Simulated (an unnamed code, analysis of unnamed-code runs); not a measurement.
# The substitutional impurity Br_O in Al2O3 (R-3c) at charge 0

One charge state (0) of a substitutional impurity in Al2O3 (R-3c), run in a cell of 80 host atoms with 1 O taken out and 1 Br put in.

Main program and level: unnamed code; plane-wave PAW DFT, PBE; relaxation and single points of a defect supercell.

## (1) The structure

The cell holds 80 atoms: 32 Al, 47 O and 1 Br. Its edges and angles: a = 10.361 Å, b = 10.361 Å, c = 10.361 Å, α = 55.3°, β = 55.3°, γ = 55.3°. It derives from Al2O3 (space group R-3c). Nearest the centre at fractional (0.625, 0.278, 0.472): Br49 at 0.00 Å, Al2 at 1.87 Å, Al41 at 1.87 Å, Al53 at 1.99 Å, Al54 at 1.99 Å, O16 at 2.55 Å, O80 at 2.55 Å, O18 at 2.65 Å.

Known beforehand: the electronic dielectric constant, (3.29, 3.29, 3.26), and the static one, (9.66, 9.66, 11.75), from a response run on this crystal (DFPT, PBEsol) at that run's own cell.

The cell's shortest repeat is 9.6 Å.

The run is spin-polarised, with the moment locked to 1 μB.

## (2) Relaxing the atoms, PBE

Each atom starts 0.05 Å or so off its site in a random direction: a symmetric start keeps its symmetry, and would miss off-centre moves and Jahn–Teller distortions. Forces are taken at the zone centre alone. The electron count is odd, so at least one spin is unpaired; this run locks the moment at 1 μB.

The input, q0_M1.relax_smeared/input.yaml:

```yaml
crystal:
  lattice:
    - [4.80788353, 2.77583285, 8.7484142]
    - [-4.80788353, 2.77583285, 8.7484142]
    - [0.0, -5.5516657, 8.7484142]
  atoms:
    - { symbol: Al, position: [0.32394385, 0.32394385, 0.32394385] }
    - { symbol: Al, position: [0.42605615, 0.42605615, 0.42605615] }
    - { symbol: Al, position: [0.07394385, 0.07394385, 0.07394385] }
    - { symbol: Al, position: [0.17605615, 0.17605615, 0.17605615] }
    - { symbol: O, position: [0.22192543, 0.02807457, 0.375] }
    - { symbol: O, position: [0.47192543, 0.125, 0.27807457] }
    - { symbol: O, position: [0.02807457, 0.375, 0.22192543] }
    - { symbol: O, position: [0.375, 0.22192543, 0.02807457] }
    - { symbol: O, position: [0.125, 0.27807457, 0.47192543] }
    - { symbol: O, position: [0.27807457, 0.47192543, 0.125] }
    - { symbol: Al, position: [0.32394385, 0.32394385, 0.82394385] }
    - { symbol: Al, position: [0.42605615, 0.42605615, 0.92605615] }
    - { symbol: Al, position: [0.07394385, 0.07394385, 0.57394385] }
    - { symbol: Al, position: [0.17605615, 0.17605615, 0.67605615] }
    - { symbol: O, position: [0.22192543, 0.02807457, 0.875] }
    - { symbol: O, position: [0.47192543, 0.125, 0.77807457] }
    - { symbol: O, position: [0.02807457, 0.375, 0.72192543] }
    - { symbol: O, position: [0.375, 0.22192543, 0.52807457] }
    - { symbol: O, position: [0.125, 0.27807457, 0.97192543] }
    - { symbol: O, position: [0.27807457, 0.47192543, 0.625] }
    - { symbol: Al, position: [0.32394385, 0.82394385, 0.32394385] }
    - { symbol: Al, position: [0.42605615, 0.92605615, 0.42605615] }
    - { symbol: Al, position: [0.07394385, 0.57394385, 0.07394385] }
    - { symbol: Al, position: [0.17605615, 0.67605615, 0.17605615] }
    - { symbol: O, position: [0.22192543, 0.52807457, 0.375] }
    - { symbol: O, position: [0.47192543, 0.625, 0.27807457] }
    - { symbol: O, position: [0.02807457, 0.875, 0.22192543] }
    - { symbol: O, position: [0.375, 0.72192543, 0.02807457] }
    - { symbol: O, position: [0.125, 0.77807457, 0.47192543] }
    - { symbol: O, position: [0.27807457, 0.97192543, 0.125] }
    - { symbol: Al, position: [0.32394385, 0.82394385, 0.82394385] }
    - { symbol: Al, position: [0.42605615, 0.92605615, 0.92605615] }
    - { symbol: Al, position: [0.07394385, 0.57394385, 0.57394385] }
    - { symbol: Al, position: [0.17605615, 0.67605615, 0.67605615] }
    - { symbol: O, position: [0.22192543, 0.52807457, 0.875] }
    - { symbol: O, position: [0.47192543, 0.625, 0.77807457] }
    - { symbol: O, position: [0.02807457, 0.875, 0.72192543] }
    - { symbol: O, position: [0.375, 0.72192543, 0.52807457] }
    - { symbol: O, position: [0.125, 0.77807457, 0.97192543] }
    - { symbol: O, position: [0.27807457, 0.97192543, 0.625] }
    - { symbol: Al, position: [0.82394385, 0.32394385, 0.32394385] }
    - { symbol: Al, position: [0.92605615, 0.42605615, 0.42605615] }
    - { symbol: Al, position: [0.57394385, 0.07394385, 0.07394385] }
    - { symbol: Al, position: [0.67605615, 0.17605615, 0.17605615] }
    - { symbol: O, position: [0.72192543, 0.02807457, 0.375] }
    - { symbol: O, position: [0.97192543, 0.125, 0.27807457] }
    - { symbol: O, position: [0.52807457, 0.375, 0.22192543] }
    - { symbol: O, position: [0.875, 0.22192543, 0.02807457] }
    - { symbol: Br, position: [0.625, 0.27807457, 0.47192543] }
    - { symbol: O, position: [0.77807457, 0.47192543, 0.125] }
    - { symbol: Al, position: [0.82394385, 0.32394385, 0.82394385] }
    - { symbol: Al, position: [0.92605615, 0.42605615, 0.92605615] }
    - { symbol: Al, position: [0.57394385, 0.07394385, 0.57394385] }
    - { symbol: Al, position: [0.67605615, 0.17605615, 0.67605615] }
    - { symbol: O, position: [0.72192543, 0.02807457, 0.875] }
    - { symbol: O, position: [0.97192543, 0.125, 0.77807457] }
    - { symbol: O, position: [0.52807457, 0.375, 0.72192543] }
    - { symbol: O, position: [0.875, 0.22192543, 0.52807457] }
    - { symbol: O, position: [0.625, 0.27807457, 0.97192543] }
    - { symbol: O, position: [0.77807457, 0.47192543, 0.625] }
    - { symbol: Al, position: [0.82394385, 0.82394385, 0.32394385] }
    - { symbol: Al, position: [0.92605615, 0.92605615, 0.42605615] }
    - { symbol: Al, position: [0.57394385, 0.57394385, 0.07394385] }
    - { symbol: Al, position: [0.67605615, 0.67605615, 0.17605615] }
    - { symbol: O, position: [0.72192543, 0.52807457, 0.375] }
    - { symbol: O, position: [0.97192543, 0.625, 0.27807457] }
    - { symbol: O, position: [0.52807457, 0.875, 0.22192543] }
    - { symbol: O, position: [0.875, 0.72192543, 0.02807457] }
    - { symbol: O, position: [0.625, 0.77807457, 0.47192543] }
    - { symbol: O, position: [0.77807457, 0.97192543, 0.125] }
    - { symbol: Al, position: [0.82394385, 0.82394385, 0.82394385] }
    - { symbol: Al, position: [0.92605615, 0.92605615, 0.92605615] }
    - { symbol: Al, position: [0.57394385, 0.57394385, 0.57394385] }
    - { symbol: Al, position: [0.67605615, 0.67605615, 0.67605615] }
    - { symbol: O, position: [0.72192543, 0.52807457, 0.875] }
    - { symbol: O, position: [0.97192543, 0.625, 0.77807457] }
    - { symbol: O, position: [0.52807457, 0.875, 0.72192543] }
    - { symbol: O, position: [0.875, 0.72192543, 0.52807457] }
    - { symbol: O, position: [0.625, 0.77807457, 0.97192543] }
    - { symbol: O, position: [0.77807457, 0.97192543, 0.625] }
  host:
    repeats: [2, 2, 2]
    atoms:
      - { symbol: Al, position: [0.64788771, 0.64788771, 0.64788771] }
      - { symbol: Al, position: [0.85211229, 0.85211229, 0.85211229] }
      # ... 8 more atoms of the perfect host
basis:
  ecutwfc: 420
  xc_grid: 2
hamiltonian:
  xc: pbe
  pseudopotentials: { kind: paw, paw: { folder: soft_1 } }
kpoints:
  mp_grid: { grid: [1, 1, 1] }
magnetization:
  spin_polarized: true
  initial_magnetization: 1
  spin_locking: { lock_magnetization: hard }
scf:
  occupations: { method: fermi_dirac, width: 0.01 }
  max_iter: 100
output:
  forces: true
  charged_corrections:
    epsilon: [3.29, 3.29, 3.26]
    static_epsilon: [9.66, 9.66, 11.75]
    defect_position: [0.625, 0.278075, 0.471925]
relax:
  f_tol: 0.01
  max_steps: 80
  random_displacement: { amplitude: 0.05, seed: 6536 }
checkpoint:
  write: "../q0_M1.relax_smeared.run"
  compress: false
  write_wavefunctions: true
  write_every: 100000
```

Run with:

```sh
dft run input.yaml --threads 4 --pin off --max-ram 7536MiB --backend cpu --events-out ev --progress --plain --runs-dir out
```

Numbers of over 12 decimals in the logs are rounded to 6 here.

Output:

```text
[... repeated set-up lines and file paths are left out, and long positions are rounded to six places ...]
Engine: dft, aarch64-unknown-linux-gnu
Pseudopotentials: kind: paw
Pseudopotential: Al, paw, valence charge 3, recommended cutoff 420 eV (normal), soft_1/Al.paw
Pseudopotential: O, paw, valence charge 6, recommended cutoff 420 eV (normal), soft_1/O.paw
Pseudopotential: Br, paw, valence charge 7, recommended cutoff 420 eV (normal), soft_1/Br.paw
Functional definition: PBE
  parameter kappa = 0.804
  parameter beta = 0.066725
  exchange = pbe_x(kappa = kappa, mu = beta*pi^2/3)
  correlation = pbe_c(beta = beta)
Crystal: 80 atoms, lattice volume = 700.532 Å³
Basis set: ecut = 420 eV, 13721 PW (Γ), exchange–correlation on 144×144×144 points (8 copies of the dense FFT grid, shifted against one another)
Bands: 273, of which v1, the nominal top of the filled ones, is band 193 counted from 1 (192 counted from 0)
Symmetry: 1 space group operations
k-points: 1
Non-local potential: Al, projectors of the file, l = 0: 2, l = 1: 2, l = 2: 1
Non-local potential: O, projectors of the file, l = 0: 2, l = 1: 2, l = 2: 1
Non-local potential: Br, projectors of the file, l = 0: 2, l = 1: 2, l = 2: 2
PAW form: soft (Blöchl's): semilocal exchange-correlation on the pseudo side does not see the compensation charge
PAW one-centre angular grid: Al, 110 points (default); XC on 64 Gauss nodes
PAW one-centre angular grid: O, 110 points (default); XC on 64 Gauss nodes
PAW one-centre angular grid: Br, 110 points (default); XC on 64 Gauss nodes
Initial density: superposition of atomic densities (chi_scale 0.1, normalization cell, long waves kept (reshape's long-wave potential 0.28 eV rms))
Starting moments: Σ|m| = 1 μB on 80 of 80 sites
Initial wavefunctions: pseudopotential atomic-orbital guess
Functional: x = pbe(κ = 0.804, μ = 0.219515), c = pbe(β = 0.066725)
SCF iter   1: F=—  HF=-46783.466247 eV  |F-HF|=—  |Δ(HF+E_count)|=         —  Δρ=6.32e-2 (↑6.25e-2 ↓6.32e-2)  dr2=1.05e2  dr2_m=2.35e-3  M=1.000 μB ∫|m|=1.001 μB  β_m=0.30  ethr=3.10e-3  ⟨swp⟩=6.0  Hψ=2368  notcnv=0  defer=103
preconditioner: auto → Resta (q_TF=auto, 2.469 Å⁻¹)  ε∞=3.3  [insulator: Δε(μ)=1.384 eV  Ē_g=18.000 eV  σ=0.010 eV  W_gap=1.00  n_scr=174 (ndim 8)  ℏωp=27.5 eV  f_vac=0.000  D(μ)=0.00/eV (n_scr^D=0)  ε∞_Penn≈3.3]
spin=Collinear: Resta preconditioning applied to the charge; magnetization (m = ρ↑ − ρ↓) channel mixes plain (no charge-response kernel on spin).
SCF iter   2: F=—  HF=-46761.620474 eV  |F-HF|=—  |Δ(HF+E_count)|=    2.18e1  Δρ=2.97e-2 (↑2.90e-2 ↓2.97e-2)  dr2=2.47e1  dr2_m=1.30e-3  M=1.000 μB ∫|m|=1.005 μB  β_m=0.43  ethr=3.10e-3  ⟨swp⟩=2.5  Hψ=997  notcnv=0  defer=152
SCF iter   3: F=—  HF=-46755.843827 eV  |F-HF|=—  |Δ(HF+E_count)|=    5.78e0  Δρ=1.29e-2 (↑1.26e-2 ↓1.29e-2)  dr2=2.33e0  dr2_m=3.20e-4  M=1.000 μB ∫|m|=1.018 μB  β_m=0.70  ethr=3.10e-3  ⟨swp⟩=2.0  Hψ=886  notcnv=0  defer=152
SCF iter   4: F=—  HF=-46755.723312 eV  |F-HF|=—  |Δ(HF+E_count)|=   1.21e-1  Δρ=1.15e-3 (↑1.15e-3 ↓1.14e-3)  dr2=2.23e-2  dr2_m=5.56e-6  M=1.000 μB ∫|m|=1.032 μB  β_m=0.77  ethr=6.05e-4  ⟨swp⟩=2.5  Hψ=739  notcnv=0  defer=152
SCF iter   5: F=—  HF=-46755.736297 eV  |F-HF|=—  |Δ(HF+E_count)|=   1.30e-2  Δρ=5.40e-4 (↑5.40e-4 ↓5.28e-4)  dr2=5.48e-3  dr2_m=2.60e-6  M=1.000 μB ∫|m|=1.031 μB  β_m=0.73  ethr=5.78e-6  ⟨swp⟩=2.5  Hψ=793  notcnv=0  defer=152
SCF iter   6: F=—  HF=-46755.737146 eV  |F-HF|=—  |Δ(HF+E_count)|=   8.48e-4  Δρ=2.02e-4 (↑2.02e-4 ↓1.98e-4)  dr2=8.60e-4  dr2_m=7.01e-7  M=1.000 μB ∫|m|=1.030 μB  β_m=0.78  ethr=1.42e-6  ⟨swp⟩=2.0  Hψ=786  notcnv=0  defer=152
SCF iter   7: F=—  HF=-46755.738207 eV  |F-HF|=—  |Δ(HF+E_count)|=   1.06e-3  Δρ=5.67e-5 (↑5.67e-5 ↓5.53e-5)  dr2=8.70e-5  dr2_m=3.93e-8  M=1.000 μB ∫|m|=1.030 μB  β_m=0.89  ethr=2.23e-7  ⟨swp⟩=2.0  Hψ=825  notcnv=0  defer=152
SCF iter   8: F=—  HF=-46755.738294 eV  |F-HF|=—  |Δ(HF+E_count)|=   8.69e-5  Δρ=3.42e-5 (↑3.42e-5 ↓3.39e-5)  dr2=2.35e-5  dr2_m=1.60e-9  M=1.000 μB ∫|m|=1.030 μB  β_m=0.72  ethr=2.26e-8  ⟨swp⟩=2.0  Hψ=779  notcnv=0  defer=152
SCF iter   9: F=-46755.738292 eV  HF=-46755.738292 eV  |F-HF|=2.37e-7  |Δ(HF+E_count)|=   2.74e-6  Δρ=4.28e-6 (↑4.28e-6 ↓4.16e-6)  dr2=3.36e-7  dr2_m=2.22e-9  M=1.000 μB ∫|m|=1.030 μB  ethr=6.49e-10  ⟨swp⟩=2.0  Hψ=1680  notcnv=0
SCF 1 converged in 9 iterations: F = -46755.738292 eV  dr2 = 3.36e-7
  greatest PAW one-centre occupation: 0.958 electrons in one spin orbital (limit 2), on the Br atom at site 48 (counted from 0), in its partial waves of l = 0
relax step   1: F+E_penalty+E_count = -46755.73829191 eV  Δ(F+E_penalty+E_count) = +0.000e0 eV  max|allowed force component| = 1.119e1 eV/Å  Δτ_max = 0.0000 Å  (9 SCF iters, dr2 threshold 2.50e-6 eV, accepted)
[... the SCF cycles and remarks between the steps are left out from here to the last step ...]
relax step   2: F+E_penalty+E_count = -46761.52236485 eV  Δ(F+E_penalty+E_count) = -5.784e0 eV  max|allowed force component| = 3.912e0 eV/Å  Δτ_max = 0.1948 Å  (5 SCF iters, dr2 threshold 1.00e-4 eV, accepted)
relax step   3: F+E_penalty+E_count = -46763.60494928 eV  Δ(F+E_penalty+E_count) = -2.083e0 eV  max|allowed force component| = 5.091e-1 eV/Å  Δτ_max = 0.2000 Å  (6 SCF iters, dr2 threshold 1.00e-4 eV, accepted)
relax step   4: F+E_penalty+E_count = -46763.66208011 eV  Δ(F+E_penalty+E_count) = -5.713e-2 eV  max|allowed force component| = 1.048e-1 eV/Å  Δτ_max = 0.0374 Å  (5 SCF iters, dr2 threshold 1.62e-5 eV, accepted)
relax step   5: F+E_penalty+E_count = -46763.66531194 eV  Δ(F+E_penalty+E_count) = -3.232e-3 eV  max|allowed force component| = 7.600e-3 eV/Å  Δτ_max = 0.0062 Å  (5 SCF iters, dr2 threshold 6.86e-7 eV, accepted)
iter 1 solved again at ethr=3.83e-11 eV; its pass at ethr=3.10e-3 eV (dr2=1.47e-7 eV) is discarded
SCF iter   1: F=—  HF=-46763.665312 eV  |F-HF|=—  |Δ(HF+E_count)|=         —  Δρ=2.75e-6 (↑2.75e-6 ↓2.67e-6)  dr2=1.47e-7  dr2_m=2.47e-10  M=1.000 μB ∫|m|=1.030 μB  β_m=0.30  ethr=3.83e-11  ⟨swp⟩=1.0  Hψ=1516  notcnv=0  defer=152
SCF iter   2: F=-46763.665312 eV  HF=-46763.665312 eV  |F-HF|=2.63e-9  |Δ(HF+E_count)|=   9.15e-9  Δρ=1.57e-6 (↑1.57e-6 ↓1.55e-6)  dr2=5.14e-8  dr2_m=1.49e-10  M=1.000 μB ∫|m|=1.030 μB  ethr=2.60e-11  ⟨swp⟩=1.0  Hψ=1291  notcnv=0
SCF 6 converged in 2 iterations: F = -46763.665312 eV  dr2 = 5.14e-8
relax step   6: F+E_penalty+E_count = -46763.66531199 eV  Δ(F+E_penalty+E_count) = -4.650e-8 eV  max|allowed force component| = 7.606e-3 eV/Å  Δτ_max = 0.0000 Å  (2 SCF iters, accepted)
NSCF: frozen V_eff on 1 k-points
the band table was solved once a step of the walk had ended and its energy, with any forces and stress, was formed, with the checks that follow a solve (2584 applications of the Hamiltonian). They found nothing against the state; [...]
SCF converged after 2 iterations
Magnetization: 1.0000 μB (193.0000 up, 192.0000 down)
Absolute magnetization: 1.0305 μB (∫|ρ↑−ρ↓|, with the PAW one-centre terms)
Spin contamination: 0.0001 ħ² per cell (⟨S²⟩ above its minimum at these occupations)
Per-site moments (μB) at R_I (Å): [(0.00501286, 0.760470), (0.00341276, 0.725798), (0.00438659, 0.769493), [... 77 left out ...]
Free energy (F): -46763.665312 eV
Harris-Foulkes:  -46763.665312 eV  (|F-HF|=2.63e-9)
Internal energy: -46763.665312 eV  (E = F + TS)
E sigma→0 (E₀):  -46763.665312 eV
Fermi energy:    13.469251 (↑ 14.409840, ↓ 10.677141) eV
--- Per-component energies (eV) ---
  E_band       = 512.682543
  E_kinetic    = 9091.124500
  E_local      = -15661.626095  (includes V_loc(G=0)·N_el)
  E_nonlocal   = 2809.277343
  E_hartree    = 5965.847912
  E_xc         = -4865.371234
  E_vxc        = -5468.866854  (∫ρ·V_xc dr)
  E_paw        = -25010.748233  (= ΣΔE_a)
  E_vpaw       = -2188.963457  (= ΣTr[D̂ρ^β])
  E_aug_tail   = 0.037090  (compensation charges beyond the density's cutoff)
  E_ewald      = -19092.206595
  E_smearing   = -0.000000  (= −TS)
  E_closure    = -0.000000  (closes the sum)
  Σ components = -46763.665312   (vs F -46763.665312, Δ=0.00e0)
--- Forces (eV/Å), atoms counted from 1 ---
  atom   1  Al    -0.00114931     0.00096442    -0.00446961
  atom   2  Al    -0.00734681    -0.00149771    -0.00195020
  [... 13 atoms left out ...]
  atom  16  O     -0.00146943     0.00297979     0.00065085
  [... 1 atom left out ...]
  atom  18  O     -0.00202793     0.00236177     0.00056604
  [... 22 atoms left out ...]
  atom  41  Al     0.00465078     0.00700487     0.00008636
  [... 7 atoms left out ...]
  atom  49  Br    -0.00194270     0.00760652    -0.00166368
  [... 3 atoms left out ...]
  atom  53  Al     0.00260686    -0.00425394    -0.00097811
  atom  54  Al     0.00248845    -0.00323680     0.00679655
  [... 3 atoms left out ...]
  atom  58  O     -0.00171900     0.00204088    -0.00075553
  [... 6 atoms left out ...]
  atom  65  O      0.00191101    -0.00004456    -0.00552308
  [... 14 atoms left out ...]
  atom  80  O     -0.00168010     0.00237854    -0.00284233
  max |Σ_I F_I| component: 8.15e-6 eV/Å
--- Band table (eV) ---
  k-point 0 ↑: bands = ["-11.4776", "-10.6069", "-10.5444", "-10.4971", [... 265 left out ...] "20.3861", "20.4212", "20.4428", "20.5157"]
  k-point 0 ↓: bands = ["-11.4618", "-10.5911", "-10.5293", "-10.4831", [... 265 left out ...] "20.4300", "20.4649", "20.4873", "20.5583"]
--- Relaxed structure (6 steps of the walk, 6 accepted, 0 SCFs on fresh bases) ---
  F+E_penalty+E_count = -46763.66531199 eV   max|allowed force component| = 7.606e-3 eV/Å
  atoms:
    - { symbol: Al, position: [0.321151, 0.319021, 0.321402] }
    - { symbol: Al, position: [0.381314, 0.460048, 0.415262] }
    [... 13 atoms left out ...]
    - { symbol: O, position: [0.471368, 0.120539, 0.779820] }
    [... 1 atom left out ...]
    - { symbol: O, position: [0.367548, 0.222808, 0.528345] }
    [... 22 atoms left out ...]
    - { symbol: Al, position: [0.868137, 0.334741, 0.290031] }
    [... 7 atoms left out ...]
    - { symbol: Br, position: [0.624706, 0.296037, 0.454026] }
    [... 3 atoms left out ...]
    - { symbol: Al, position: [0.560681, 0.056557, 0.585593] }
    - { symbol: Al, position: [0.688721, 0.164361, 0.693495] }
    [... 3 atoms left out ...]
    - { symbol: O, position: [0.881896, 0.221682, 0.527213] }
    [... 6 atoms left out ...]
    - { symbol: O, position: [0.732483, 0.530470, 0.368190] }
    [... 14 atoms left out ...]
    - { symbol: O, position: [0.778111, 0.970212, 0.629480] }
```

It took 49 s on 4 threads of Arm Neoverse V1, shared host; peak memory 1.5 GiB.

The steps of the relaxation:

| step | energy less that of the first step (eV) | largest force component (eV/Å) |
| --- | --- | --- |
| 1 | 0.0000 | 11.1944 |
| 2 | -5.7841 | 3.9119 |
| 3 | -7.8667 | 0.5091 |
| 4 | -7.9238 | 0.1048 |
| 5 | -7.9270 | 0.0076 |
| 6 | -7.9270 | 0.0076 |

The atoms that moved most (Å, from the sites as typed, ahead of the random displacement, the mean shift of all atoms taken out):

| atom | dx | dy | dz | length |
| --- | --- | --- | --- | --- |
| Al2 | -0.379 | 0.034 | -0.186 | 0.424 |
| Al41 | 0.160 | 0.345 | 0.187 | 0.423 |
| Al53 | 0.019 | -0.146 | -0.164 | 0.220 |
| Al54 | 0.117 | -0.090 | 0.163 | 0.220 |
| O25 | -0.148 | -0.058 | -0.090 | 0.183 |
| O7 | 0.125 | 0.099 | 0.090 | 0.183 |
| Br49 | -0.088 | 0.152 | 0.000 | 0.176 |
| Al33 | -0.104 | -0.073 | -0.016 | 0.128 |

The largest force component ends at 0.0076 eV/Å, within the tolerance of 0.01 eV/Å. The energy fell by 7.93 eV, counted from the randomly displaced start.

Neighbours of Br49 at the end:

| atom | distance (Å) |
| --- | --- |
| Al2 | 2.215 |
| Al41 | 2.215 |
| Al54 | 2.334 |
| Al53 | 2.334 |
| O16 | 2.724 |
| O80 | 2.724 |
| O47 | 2.727 |
| O65 | 2.727 |
| O58 | 2.751 |
| O18 | 2.751 |

(Continued in part 2 of 2.)

[Logs are printed without paths, hosts, clocks, repeated set-up lines and the standing remarks that a program may print on its own settings, such as how far it seeks lower states.]

[Hosts, paths, dates, database ids (printed as entryN), source tags and the programs' standing remarks are cut or masked in the printed files.]

[A defect's name tells the site on which it was built; relaxed atoms can leave that site.]

[For some hosts the program warned that the k-mesh of the response run may be too coarse for force constants and the static dielectric constant; such warnings are not shown here.]
